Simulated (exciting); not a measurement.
Two BSE runs for the O K edge of LiLuO2, space group R-3m. Run A: exciting, all-electron LAPW+lo, LDA, exchange and screened direct term (singlet BSE), 4×4×4 shifted k points, 24 conduction bands, |G+q| up to 3 bohr⁻¹, full RPA screening with nempty = 46, Lorentzian half width 0.45 eV. Run B has a fault in its input.

Energy from the Kohn–Sham onset, core level to the lowest empty state found on the meshes used; one zero for both, scaled to A's maximum:

```
E (eV)     A     B
  -7.0  0.01  0.02
  -6.5  0.02  0.02
  -6.0  0.02  0.02
  -5.5  0.02  0.03
  -5.0  0.03  0.03
  -4.5  0.03  0.04
  -4.0  0.04  0.05
  -3.5  0.05  0.07
  -3.0  0.07  0.09
  -2.5  0.11  0.15
  -2.0  0.20  0.28
  -1.5  0.44  0.69
  -1.0  0.89  1.13
  -0.5  0.94  1.11
   0.0  0.97  0.97
   0.5  0.88  0.86
   1.0  0.79  0.73
   1.5  0.63  0.57
   2.0  0.49  0.46
   2.5  0.43  0.41
   3.0  0.40  0.41
   3.5  0.46  0.50
   4.0  0.60  0.65
   4.5  0.81  0.81
   5.0  0.76  0.66
   5.5  0.64  0.56
   6.0  0.57  0.50
   6.5  0.48  0.42
   7.0  0.43  0.39
   7.5  0.41  0.37
   8.0  0.35  0.30
   8.5  0.27  0.23
   9.0  0.19  0.16
   9.5  0.15  0.13
  10.0  0.14  0.13
  10.5  0.13  0.12
  11.0  0.11  0.10
  11.5  0.10  0.10
  12.0  0.09  0.09
  12.5  0.10  0.10
  13.0  0.12  0.11
  13.5  0.13  0.12
  14.0  0.12  0.12
  14.5  0.11  0.10
  15.0  0.11  0.11
  15.5  0.12  0.12
  16.0  0.12  0.11
  16.5  0.11  0.11
  17.0  0.14  0.13
  17.5  0.14  0.14
  18.0  0.16  0.15
  18.5  0.16  0.16
  19.0  0.17  0.17
  19.5  0.19  0.19
  20.0  0.22  0.22
  20.5  0.24  0.24
  21.0  0.23  0.22
  21.5  0.21  0.20
  22.0  0.18  0.17
  22.5  0.18  0.18
  23.0  0.20  0.20
```

Q: What most likely went wrong in run B?

Far too few empty states in the screening (empty states in the screening from 46 to 8). Against run A the r.m.s. difference is 15 %. The highest maximum lies at -1.0 eV (1.13), against -0.2 eV (1.00). The first bright state moves from -1.09 to -1.25 eV. Too few states underscreen, so the attraction is too strong. Other settings could leave a like mark; this is the change that was made.

Measured cost of this study's runs, whether or not they are used above (exciting, LDA, LAPW, LiLuO2, 4 atoms, k-mesh 4×4×4), all on 4 MPI ranks of Arm Neoverse V1, shared host:

| run | empty bands | runs | wall time |
| --- | --- | --- | --- |
| SCF | – | 2 | 30 to 34 s each |
| core-level BSE | 24 | 1 | 13 min |
| core-level BSE, from stored matrix elements (altered settings) | 24 | 1 | 7 min |

Each time is that of one step. Some steps read the files of earlier runs, which need not all be listed here.

[Banner, clock and machine lines of the logs are left out without a mark of their own.]

[Logs are printed without paths, hosts, clocks, repeated set-up lines and the standing remarks that a program may print on its own settings, such as how far it seeks lower states.]

[Hosts, paths, dates, database ids (printed as entryN), source tags and the programs' standing remarks are cut or masked in the printed files.]
